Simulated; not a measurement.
Two G0W0 runs on Te (P3_121).

```
Te
1.0
     4.45720    0.00000    0.00000
    -2.22860    3.86005    0.00000
     0.00000    0.00000    5.92900
Te
3
Direct
  0.26330 0.00000 0.33333
  0.00000 0.26330 0.66667
  0.73670 0.73670 0.00000
```

The cell and positions come from the Crystallography Open Database and are kept as given unless a step says otherwise. Spin-orbit coupling is left out unless a run names it.

The first (start PBE, 6×6×4 mesh, 304 empty bands, screening to 120 eV, plasmon pole, PAW set soft_1 files; 1 × NVIDIA H100 80GB HBM3 (shared by 6 runs) with 3 threads of AMD EPYC 7R13 (Zen 3), shared host) gave, on its mesh: starting gap 0.18 eV, G0W0 gap 0.44 eV, RPA ε∞ (mean) 238.66, 53 s.

The second changes start from PBE to PBEsol and frequency model from plasmon pole to contour deformation. What does it give?

It gave: starting gap 0.14 eV, G0W0 gap 0.41 eV, RPA ε∞ (mean) 479.06, 40 s. The G0W0 gap moves by −0.04 eV, −0.04 eV from the start and +0.003 eV from the correction. Σc changes by −0.06 eV at the valence top and −0.03 eV at the conduction bottom, and Σx − Vxc between them by −0.02 eV.

Limits: not at the basis limit; model gap, bands may invert with spin-orbit coupling; screening runs away on this mesh; no spin-orbit coupling; coarse k mesh.

[Paths, hosts, dates, memory and timing lines, banners, echoed tables and standing remarks are left out of the program output.]

[Logs are printed without paths, hosts, clocks, repeated set-up lines and the standing remarks that a program may print on its own settings, such as how far it seeks lower states.]

[Runs of the session that timed out or met a known fault of the program may be left out.]

[Cells called generated may have been cut or substituted from an entry of the Crystallography Open Database or the Materials Project.]

[Hosts, paths, dates, database ids (printed as entryN), source tags and the programs' standing remarks are cut or masked in the printed files.]
